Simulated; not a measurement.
# Where Cl_O puts its levels in the gap of SrO (Fm-3m)

Charge states of Cl_O in SrO (Fm-3m), set against the band edges. Model: a cell of 54 host atoms with 1 O taken out and 1 Cl put in.

Program: an electronic-structure code. Level of theory: place-levels on r2SCAN runs: charge-transition levels and formation energies with image-charge correction and potential alignment at the atomic sites; PAW set soft_1. Results are calculated unless marked as measured.

## (1) The structure

The cell holds 54 atoms: 27 Sr, 26 O and 1 Cl. Cell: a = 10.947 Å, b = 10.947 Å, c = 10.947 Å, α = 60.0°, β = 60.0°, γ = 60.0°. It derives from SrO (space group Fm-3m). Nearest the centre at fractional (0.667, 0.667, 0.333): Cl52 at 0.00 Å, Sr27 at 2.58 Å, Sr33 at 2.58 Å, Sr31 at 2.58 Å, Sr43 at 2.58 Å, Sr45 at 2.58 Å, Sr49 at 2.58 Å, O46 at 3.65 Å.

The host's dielectric constants go in as inputs: 3.86 for the electrons alone, 21.43 with the ions, computed on the host (DFPT, PBEsol, on the r2SCAN cell), and a cell off the functional's own equilibrium shifts the ionic part.

The cell's shortest repeat is 10.9 Å.

## (2) Charge states

Levels follow from differences of total energies between charge states, each relaxed by itself.

Random displacements of about 0.05 Å break the site symmetry at the start, so that the relaxation can reach a distorted minimum if there is one. Forces are taken at one point at (¼, ¼, ¼). The cell holds 1 electron more than the neutral one, with a uniform background that keeps it neutral on the whole.

The sampling was tested on the host first: at the k-points planned (1x1x1 shifted 0.25 0.25 0.25) its energy lies 0.003 eV an atom from the dense-mesh value, under the bound of 0.02 eV set for this test; that bounds the host's error, not the defect's.

One of the inputs; charge, spin and start change from state to state.

File qm1.relax/input.yaml:

```yaml
crystal:
  lattice:
    - [0.0, 7.74040792, 7.74040792]
    - [7.74040792, 0.0, 7.74040792]
    - [7.74040792, 7.74040792, 0.0]
  atoms:
    - { symbol: Sr, position: [0.16666667, 0.16666667, 0.16666667] }
    - { symbol: O, position: [0.0, 0.0, 0.0] }
[... 7 atom lines left out ...]
    - { symbol: O, position: [0.0, 0.33333333, 0.33333333] }
[... 3 atom lines left out ...]
    - { symbol: O, position: [0.0, 0.66666667, 0.0] }
[... 1 atom line left out ...]
    - { symbol: O, position: [0.0, 0.66666667, 0.33333333] }
[... 5 atom lines left out ...]
    - { symbol: O, position: [0.33333333, 0.0, 0.33333333] }
[... 4 atom lines left out ...]
    - { symbol: Sr, position: [0.5, 0.5, 0.5] }
[... 3 atom lines left out ...]
    - { symbol: Sr, position: [0.5, 0.83333333, 0.16666667] }
[... 1 atom line left out ...]
    - { symbol: Sr, position: [0.5, 0.83333333, 0.5] }
    - { symbol: O, position: [0.33333333, 0.66666667, 0.33333333] }
[... 1 atom line left out ...]
    - { symbol: O, position: [0.33333333, 0.66666667, 0.66666667] }
[... 1 atom line left out ...]
    - { symbol: O, position: [0.66666667, 0.0, 0.0] }
    - { symbol: Sr, position: [0.83333333, 0.16666667, 0.5] }
    - { symbol: O, position: [0.66666667, 0.0, 0.33333333] }
[... 2 atom lines left out ...]
    - { symbol: Sr, position: [0.83333333, 0.5, 0.16666667] }
[... 1 atom line left out ...]
    - { symbol: Sr, position: [0.83333333, 0.5, 0.5] }
    - { symbol: O, position: [0.66666667, 0.33333333, 0.33333333] }
[... 1 atom line left out ...]
    - { symbol: O, position: [0.66666667, 0.33333333, 0.66666667] }
    - { symbol: Sr, position: [0.83333333, 0.83333333, 0.16666667] }
    - { symbol: O, position: [0.66666667, 0.66666667, 0.0] }
[... 1 atom line left out ...]
    - { symbol: Cl, position: [0.66666667, 0.66666667, 0.33333333] }
[... 1 atom line left out ...]
    - { symbol: O, position: [0.66666667, 0.66666667, 0.66666667] }
  host:
    repeats: [3, 3, 3]
    atoms:
      - { symbol: Sr, position: [0.5, 0.5, 0.5] }
      - { symbol: O, position: [0.0, 0.0, 0.0] }
total_charge: -1
basis:
  ecutwfc: 500
  xc_grid: 2
hamiltonian:
  xc: r2scan
  pseudopotentials: { kind: paw, paw: { folder: soft_1 } }
kpoints:
  mp_grid: { grid: [1, 1, 1], shift: [0.25, 0.25, 0.25] }
scf:
  occupations: { method: fixed }
  max_iter: 60
output:
  forces: true
  charged_corrections:
    epsilon: 3.86
    static_epsilon: 21.43
    defect_position: [0.666667, 0.666667, 0.333333]
relax:
  f_tol: 0.02
  max_steps: 80
  random_displacement: { amplitude: 0.05, seed: 6343 }
checkpoint:
  write: "../qm1.relax.run"
  compress: false
  write_wavefunctions: true
  write_every: 100000
```

The run is started by

```
dft run input.yaml --threads 4 --pin off --max-ram 15073MiB --backend cpu --events-out ev --progress --plain --runs-dir out
```

Defect states can disperse in a cell of this size, so the energy is taken again at a 2×2×2 shifted mesh, on the relaxed structure.

The run of this state that the levels use, under r2SCAN:

File qm1.point/input.yaml:

```yaml
crystal:
  checkpoint: "../qm1.relax.run"
  host: checkpoint
total_charge: -1
basis:
  ecutwfc: 500
  xc_grid: 2
hamiltonian:
  xc: r2scan
  pseudopotentials: { kind: paw, paw: { folder: soft_1 } }
kpoints:
  mp_grid: { grid: [2, 2, 2], shift: [0.5, 0.5, 0.5] }
scf:
  occupations: { method: fermi_dirac, width: 0.01 }
  max_iter: 60
output:
  forces: true
  eigenvalues: true
  charged_corrections:
    epsilon: 3.86
    static_epsilon: 21.43
    defect_position: [0.666667, 0.666667, 0.333333]
  eigenstates: { localisation: true }
  populations: true
  band_densities: [{ bands: [v1, v1] }, { bands: [c1, c1] }]
  write_density: true
  write_potential: true
  volumetric_format: npy
checkpoint:
  read: "../qm1.relax.run"
  write: "../qm1.point.run"
  compress: false
  write_wavefunctions: false
  write_every: 100000
```

Relaxations under r2SCAN at one point at (¼, ¼, ¼); times on 4 threads of Arm Neoverse V1, shared host:

| charge | moment (μB) | occupations | outcome | steps | largest displacement against the far atoms (Å) | time |
| --- | --- | --- | --- | --- | --- | --- |
| −1 | 0 | fixed | converged | 7 | 0.21 | 3 min |
| 0 | 1 | fixed | converged | 21 | 0.21 | 17 min |
| +1 | 0 | fixed | converged | 5 | 0.21 | 2 min |
| −1 | 2 | fixed | converged | 5 | 0.21 | 5.4 min |

Single points under r2SCAN at a 2×2×2 shifted mesh; times on 4 threads of Arm Neoverse V1, shared host:

| charge | moment (μB) | occupations | outcome | time |
| --- | --- | --- | --- | --- |
| −1 | 0 | fermi-dirac | converged | 2.6 min |
| 0 | 1 | fermi-dirac | converged | 6.1 min |
| +1 | 0 | fermi-dirac | converged | 2.6 min |
| −1 | 2 | fermi-dirac | converged | 5.9 min |

Distances (Å) from Cl52 to the nearest atoms after relaxation with r2SCAN:

| charge | moment (μB) | 1. | 2. | 3. | 4. | 5. | 6. |
| --- | --- | --- | --- | --- | --- | --- | --- |
| −1 | 0 | Sr 2.79 | Sr 2.79 | Sr 2.79 | Sr 2.79 | Sr 2.79 | Sr 2.79 |
| −1 | 2 | Sr 2.78 | Sr 2.78 | Sr 2.78 | Sr 2.79 | Sr 2.79 | Sr 2.79 |
| 0 | 1 | Sr 2.79 | Sr 2.79 | Sr 2.79 | Sr 2.79 | Sr 2.79 | Sr 2.79 |
| +1 | 0 | Sr 2.79 | Sr 2.79 | Sr 2.79 | Sr 2.79 | Sr 2.79 | Sr 2.79 |

## (3) place-levels, r2SCAN

A charged cell interacts with its images and the background, and its potential has another zero than the host's. place-levels removes the first by a point-charge model, screened by the static dielectric constant since the ions have relaxed around the charge, and the second by comparing potentials at atoms far from the defect.

The host is a run of the defect-free crystal in the same cutoffs, grids and k-points, so that basis and sampling errors cancel in part in the differences. Its band edges come from a run of the primitive cell that searches the zone for them. Chemical potentials are energies per atom of O (O2 molecule) and Cl (Cl2 molecule), run with the same functional and cutoff.

File levels.point.yaml:

```yaml
host:
  run: host.point.run
  levels_from: { run: edges.point.run }
states: [qm1.point.run, q0_M1.point.run, qp1.point.run, qm1_M2.point.run]
geometry_from:
  qm1.point.run: qm1.relax.run
  q0_M1.point.run: q0_M1.relax.run
  qp1.point.run: qp1.relax.run
  qm1_M2.point.run: qm1_M2.relax.run
chemical_potentials:
  O:
    energy: -565.989614
    dataset: <sha256 of the dataset>
  Cl:
    energy: -1083.515636
    dataset: "<sha256 of the dataset>"
epsilon: 3.86
static_epsilon: 21.43
vertical:
  - { from: qm1.point.run, to: qm1.point_neutral.run }
  - { from: qp1.point.run, to: qp1.point_neutral.run }
  - { from: qm1_M2.point.run, to: qm1_M2.point_neutral.run }
```

The run is started by

```
dft place-levels levels.point.yaml -- --threads 4 --pin off --max-ram 15073MiB
```

Numbers of over 12 decimals in the logs are rounded to 6 here.

The log of the run:

```text
[... repeated set-up lines and file paths are left out, and long positions are rounded to six places ...]
(+1/0) 3.837 eV above the valence edge (+3.883 eV without the band-filling correction), in the conduction band
(0/-1) 3.857 eV above the valence edge (+4.040 eV without the band-filling correction), in the conduction band
formation energy of charge +1: -0.309 eV with the Fermi level at the valence edge
formation energy of charge 0: +3.527 eV with the Fermi level at the valence edge
formation energy of charge -1: +7.384 eV with the Fermi level at the valence edge
vertical -1 to 0: no energy, since no alignment is typed
  the change from vertical[0].from (qm1.point.run) to vertical[0].to (qm1.point_neutral.run): by its potential at epsilon 3.86 it stands at 0.669 0.667 0.332, with an rms radius of about 6.6 Å (3.8 3.8 3.8 Å across the planes of the cell's vectors); [...]
vertical +1 to 0: no energy, since no alignment is typed
  the change from vertical[1].from (qp1.point.run) to vertical[1].to (qp1.point_neutral.run): by its potential at epsilon 3.86 it stands at 0.667 0.667 0.333, with an rms radius of about 6.8 Å (3.9 3.9 3.9 Å across the planes of the cell's vectors); [...]
vertical -1 to 0: no energy, since no alignment is typed
  the change from vertical[2].from (qm1_M2.point.run) to vertical[2].to (qm1_M2.point_neutral.run): by its potential at epsilon 3.86 it stands at 0.666 0.667 0.334, with an rms radius of about 5.9 Å (3.4 3.4 3.4 Å across the planes of the cell's vectors); [...]
  edges by r2scan of host.levels_from (edges.point.run), its mesh sampled to repeats of 32.84 Å (the valence edge +0.086 eV and the conduction edge -0.223 eV from those of the host's own run), gap 3.799 eV; the host is sampled to repeats of 21.89 Å
  the defect's cells are sampled to repeats of 21.89 Å, like sampling
  charge +1: -111956.2981 eV with its correction of +0.271 eV, at epsilon 21.43, aligned at sites: +0.1716 eV, mean over 21 atomic sites at or beyond 5.47 Å from the defect at [0.6667, 0.6667, 0.3333], with -0.000000 for the charge's moments and without [...]
  charge 0: +0.000 eV for its dipole among its images, +0.000 omitted
  states[1] (q0_M1.point.run): levels filled in part (TS 0.002 eV): its energy is of no whole electron's
  charge -1: -111933.3429 eV with its correction of -0.113 eV, at epsilon 21.43, aligned at sites: +0.2130 eV, mean over 21 atomic sites at or beyond 5.47 Å from the defect at [0.6667, 0.6667, 0.3333], with +0.000000 for the charge's moments and without [...]
  states[0] (qm1.point.run): levels filled in part (TS 0.003 eV): its energy is of no whole electron's
  charge -1: states[3] (qm1_M2.point.run) stands 0.347 eV higher, with a moment of 2.00 μB against 0.00
  states[3] (qm1_M2.point.run): levels filled in part (TS 0.009 eV): its energy is of no whole electron's
  of states[2] (qp1.point.run): how wide its charge is, is not read beside other atoms or cores, and a band state would take no correction. [...]
  of states[1] (q0_M1.point.run): a band-filling correction moves a carrier to the host's band edge, which changes its energy by -0.047 eV; [...]
  of states[0] (qm1.point.run): it parts from the run at its places by a charge that spreads by about 3.8 Å along one vector (1.5 Å or more is wide), by its potential at epsilon 3.86, taken for that of held ions (one typed too small widens it), where the cell [...]
  of states[3] (qm1_M2.point.run): it parts from the run at its places by a charge that spreads by about 3.4 Å along one vector (1.5 Å or more is wide), by its potential at epsilon 3.86, taken for that of held ions (one typed too small widens it), where the [...]
  vertical[0].from (qm1.point.run): levels filled in part (TS 0.003 eV): its energy is of no whole electron's
  of vertical[0].from (qm1.point.run): it parts from the run at its places by a charge that spreads by about 3.8 Å along one vector (1.5 Å or more is wide), by its potential at epsilon 3.86, taken for that of held ions (one typed too small widens it), where [...]
  of vertical[0].to (qm1.point_neutral.run): its moments are held at its close (magnetization.spin_locking), by a field of 0.084 eV a Bohr magneton, and its energy and levels are of the state that this holds: a run that lets them go can end lower; [...]
  of vertical[1].from (qp1.point.run): it parts from the run at its places by a charge that spreads by about 3.9 Å along one vector (1.5 Å or more is wide), by its potential at epsilon 3.86, taken for that of held ions (one typed too small widens it), where [...]
  vertical[1].to (qp1.point_neutral.run): levels filled in part (TS 0.003 eV): its energy is of no whole electron's
  of vertical[1].to (qp1.point_neutral.run): its moments are held at its close (magnetization.spin_locking), by a field of 0.088 eV a Bohr magneton, and its energy and levels are of the state that this holds: a run that lets them go can end lower; [...]
  vertical[2].from (qm1_M2.point.run): levels filled in part (TS 0.009 eV): its energy is of no whole electron's
  of vertical[2].from (qm1_M2.point.run): its moments are held at its close (magnetization.spin_locking), by a field of 0.290 eV a Bohr magneton, and its energy and levels are of the state that this holds: a run that lets them go can end lower; [...]
  vertical[2].to (qm1_M2.point_neutral.run): levels filled in part (TS 0.003 eV): its energy is of no whole electron's
  of vertical[2].to (qm1_M2.point_neutral.run): its moments are held at its close (magnetization.spin_locking), by a field of 0.084 eV a Bohr magneton, and its energy and levels are of the state that this holds: a run that lets them go can end lower; [...]
```

Wall time 0.54 s (4 threads of Arm Neoverse V1, shared host).

Levels between the charges placed, in eV above the valence top:

|  | gap (eV) | (+1/0) | (0/−1) |
| --- | --- | --- | --- |
| r2SCAN | 3.80 | 3.84 | 3.86 |

Corrections by state:

| charge | moment (μB) | image terms and alignment (eV) | band filling (eV) | ε used | over the lowest of its charge, as the program ranks them, band filling apart (eV) |
| --- | --- | --- | --- | --- | --- |
| +1 | 0.0 | 0.271 | - | 21.43 | 0.000 |
| 0 | 1.0 | 0.000 | -0.047 | - | 0.000 |
| −1 | 0.0 | -0.113 | -0.230 | 21.43 | 0.000 |
| −1 | 2.0 | -0.111 | - | 21.43 | 0.347 |

The charged structures listed were also run neutral, and place-levels reads from each pair, by the potential or the spins, how wide the charge is by which they differ; that can be the carrier of either run.

| charge | rms radius (Å) | spread where it is widest against the cell (Å) | wide from (Å) | reading |
| --- | --- | --- | --- | --- |
| +1 | 6.8 | 3.91 | 1.55 | wide |
| −1 | 6.6 | 3.81 | 1.55 | wide |

The neutral runs of these pairs need not share the spin of the lowest neutral state, and very wide values only mean spread over the cell.

From the program's caveats on the states, each cut to its opening words:

- charge +1: how wide its charge is, is not read beside other atoms or cores, and a band state would take no correction
- charge +1, 0 (1 μB), −1, −1 (2 μB): its alignment with the host at atomic sites is doubtful: the cell is too small to show whether the defect's potential has decayed: take a larger one
- charge 0 (1 μB): a band-filling correction moves a carrier to the host's band edge, which changes its energy by -0.047 eV
- charge 0 (1 μB): its moments are held at its close (magnetization.spin_locking), by a field of 0.086 eV a Bohr magneton, and its energy and levels are of the state that this [...]
- charge 0 (1 μB), −1 (2 μB): flagged: stability check not made
- charge −1: it parts from the run at its places by a charge that spreads by about 3.8 Å along one vector (1.5 Å or more is wide), by its potential at epsilon 3.86, taken [...]
- charge −1: a band-filling correction moves a carrier to the host's band edge, which changes its energy by -0.230 eV
- charge −1: the host's ions (past the first shell or, of a walk that freed a part, those that it held) aren't shown at rest: they stand up to 0.043 Å off their sites, 0.16 [...]
- charge −1 (2 μB): it parts from the run at its places by a charge that spreads by about 3.4 Å along one vector (1.5 Å or more is wide), by its potential at epsilon 3.86, taken [...]
- charge −1 (2 μB): its moments are held at its close (magnetization.spin_locking), by a field of 0.290 eV a Bohr magneton, and its energy and levels are of the state that this [...]

The host's formation energy from the elements is -2.976 eV per atom; it sets how far the chemical potentials can move.

Formation energies (eV), O-rich (Δμ(O) = 0.00 eV, Δμ(Sr) = -5.95 eV, Δμ(Cl) = 0.00 eV):

| charge | Fermi level at the valence top | at the conduction bottom |
| --- | --- | --- |
| +1 | -0.31 | 3.49 |
| 0 | 3.53 | 3.53 |
| −1 | 7.38 | 3.59 |

Formation energies (eV), Sr-rich (Δμ(Sr) = 0.00 eV, Δμ(O) = -5.95 eV, Δμ(Cl) = 0.00 eV):

| charge | Fermi level at the valence top | at the conduction bottom |
| --- | --- | --- |
| +1 | -6.26 | -2.46 |
| 0 | -2.42 | -2.42 |
| −1 | 1.43 | -2.37 |

## (4) The same at the relaxations' own k-points

The relaxations' own energies give the levels at their sampling, for comparison.

File levels.relax_mesh.yaml:

```yaml
host:
  run: host.relax.run
  levels_from: { run: edges.relax.run }
states: [qm1.relax.run, q0_M1.relax.run, qp1.relax.run, qm1_M2.relax.run]
chemical_potentials:
  O:
    energy: -565.989614
    dataset: <sha256 of the dataset>
  Cl:
    energy: -1083.515636
    dataset: "<sha256 of the dataset>"
```

The run is started by

```
dft place-levels levels.relax_mesh.yaml -- --threads 4 --pin off --max-ram 15073MiB
```

The log of the run:

```text
[...]
formation energy of charge +1: -0.311 eV with the Fermi level at the valence edge
formation energy of charge 0: +3.535 eV with the Fermi level at the valence edge
formation energy of charge -1: +7.414 eV with the Fermi level at the valence edge
  edges by r2scan of host.levels_from (edges.relax.run), its mesh sampled to repeats of 32.84 Å (the valence edge +0.075 eV and the conduction edge -0.477 eV from those of the host's own run), gap 3.799 eV; the host is sampled to repeats of 10.95 Å
[... the lines on each state left out ...]
```

Run time: 0.19 s. Hardware: 4 threads.

Levels between neighbouring charges, in eV above the valence top:

|  | gap (eV) | (+1/0) | (0/−1) |
| --- | --- | --- | --- |
| one point at (¼, ¼, ¼) | 3.80 | 3.85 | 3.88 |
| a 2×2×2 shifted mesh | 3.80 | 3.84 | 3.86 |

Going from one point at (¼, ¼, ¼) to a 2×2×2 shifted mesh moves formation energies against the elements by up to 0.03 eV; band-filling terms, which differ between samplings, are in these energies.

## (5) Summary of results

```json
{
 "gap of the host": "3.80 eV (r2SCAN)",
 "level (plus 1/0)": "3.84 eV above the valence top, past the conduction bottom (3.88 eV above the valence top without the band-filling term)",
 "level (0/minus 1)": "3.86 eV above the valence top, past the conduction bottom (4.04 eV above the valence top without the band-filling term)",
 "lowest of the charges placed, just above the valence top (0.02 eV)": "+1",
 "lowest of the charges placed, just below the conduction bottom (0.02 eV)": "+1",
 "lowest formation energy at mid-gap of the charges run, O-rich": "1.59 eV",
 "lowest formation energy at mid-gap of the charges run, Sr-rich": "-4.36 eV"
}
```

In words: Of the charges placed (−1, 0 and +1), +1 is the lowest from 0.02 eV above the valence top to 0.02 eV below the conduction bottom, a gap of 3.80 eV. Charges above +1 were not placed, so these runs say nothing of levels that involve them. States placed: +1 at 0 μB; 0 at 1 μB; −1 at 0 μB and 2 μB. Other spin states or structures, where not listed, weren't placed. The program finds carriers beyond a band edge of the host and adds a band-filling term at charge −1 (-0.23 eV) and 0 (-0.05 eV); steps to such a charge show no bound level, and a defect level inside a band would be read the same way. Cl is taken at its element; compounds, which aren't counted here, bound the chemical potentials and would shift these formation energies. The lowest formation energy (Sr-rich) is negative across the gap, so the defect would form by itself: these chemical potentials lie beyond what competing compounds allow, or the host is unstable against it. Going from one point at (¼, ¼, ¼) to a 2×2×2 shifted mesh moves formation energies against the elements by up to 0.03 eV; band-filling terms, which differ between samplings, are in these energies. The program doubts the alignment of potentials for at least one state, a sign that the cell is small. What this leaves open: r2SCAN makes the gap too small and tends to spread out bound carriers; where a gas molecule sets a chemical potential or the host's formation energy, its binding is uncorrected; force components of up to 0.12 eV/Å remain in a run at the final settings.

[Logs are printed without paths, hosts, clocks, repeated set-up lines and the standing remarks that a program may print on its own settings, such as how far it seeks lower states.]

[Hosts, paths, dates, database ids (printed as entryN), source tags and the programs' standing remarks are cut or masked in the printed files.]

[Where a table of states has a column of steps, it counts the stored structures, which are thinned; the runs took as many ionic steps or more.]

[A defect's name tells the site on which it was built; relaxed atoms can leave that site.]

[For some hosts the program warned that the k-mesh of the response run may be too coarse for force constants and the static dielectric constant; such warnings are not shown here.]
